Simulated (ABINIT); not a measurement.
Two runs on Sr2H3I (P-3m1).

The structure is trigonal, space group P-3m1 (No. 164). Conventional cell: a = 4.243 Å, b = 4.243 Å, c = 7.683 Å, α = 90.00°, β = 90.00°, γ = 120.00°. Nearest to Sr lie 7 H at 2.47 to 2.81 Å and 3 I at 3.48 Å. Nearest to H lie 6 H at 2.68 Å and 6 Sr at 2.81 Å. Nearest to H lie 4 Sr at 2.47 Å. Nearest to I lie 6 Sr at 3.48 Å. Farther neighbours and most contacts between anions are not listed.

```xyz
6
Lattice="4.2427 0.0000 0.0000 -2.1214 3.6743 0.0000 0.0000 0.0000 7.6827" Properties=species:S:1:pos:R:3 pbc="T T T"
Sr    2.1214    1.2248    5.2139
Sr    0.0000    2.4495    2.4688
H     0.0000    0.0000    3.8414
H     2.1214    1.2248    2.7447
H     0.0000    2.4495    4.9381
I     0.0000    0.0000    0.0000
```

The cell and positions are those that the Materials Project relaxed with its own functionals (PBE, PBE+U or r2SCAN), kept fixed. Spin-orbit coupling is left out unless a run names it.

The first (ABINIT, G0W0 on LDA, norm-conserving files, 3×3×2 mesh, 160 bands, screening to 130.6 eV, Godby-Needs plasmon pole) moved the gap on the mesh from 1.87 eV to 3.62 eV.

What gap does the second give (ABINIT, evGW0 on LDA, norm-conserving files, 3×3×2 mesh, 160 bands, screening to 130.6 eV, Godby-Needs plasmon pole, carried to self-consistency)?

3.88 eV, that is +0.25 eV from the first. Updating the levels in G widens the gap a little.

A denser mesh or path gives a starting gap of 1.75 eV: the GW mesh misses a band edge, so its gaps are not the fundamental one.

The 3×3×2 mesh is coarse for this cell, which bears on the long-range parts of exchange and screening.

Wall times in the study that this comes from, which may hold more runs than are used here (ABINIT, LDA, Sr2H3I, 6 atoms, cutoff 31 Ha), all on 4 MPI ranks of Arm Neoverse V1, shared host:

| run | k-mesh | bands | screening cutoff | frequencies | runs | wall time |
| --- | --- | --- | --- | --- | --- | --- |
| SCF | 6×6×4 | – | – | – | 1 | 44 s |
| states at fixed density | 3×3×2 | 176 | – | – | 1 | 98 s |
| screening | 3×3×2 | 160 | 4.8 Ha | plasmon pole | 1 | 45 s |
| G0W0 self-energy | 3×3×2 | 160 | 4.8 Ha | plasmon pole | 1 | 34 s |
| evGW0 self-energy, one cycle | 3×3×2 | 160 | 4.8 Ha | plasmon pole | 4 | 3.9 min each |

Each time is that of one step. Some steps read the files of earlier runs, which need not all be listed here.

[Paths, hosts, dates, memory and timing lines, banners, echoed tables and standing remarks are left out of the program output.]

[Logs are printed without paths, hosts, clocks, repeated set-up lines and the standing remarks that a program may print on its own settings, such as how far it seeks lower states.]

[Runs of the session that timed out or met a known fault of the program may be left out.]

[Hosts, paths, dates, database ids (printed as entryN), source tags and the programs' standing remarks are cut or masked in the printed files.]

[G0W0 gaps are taken among the corrected bands and points alone; a level outside them can change the order at an edge.]

[Where the unnamed code stands beside ABINIT at settings called matched, ABINIT's density can come from a denser mesh and the files from another edition; pairs whose starting gaps differed by over 0.03 eV were left out, so agreement reads better than it is.]
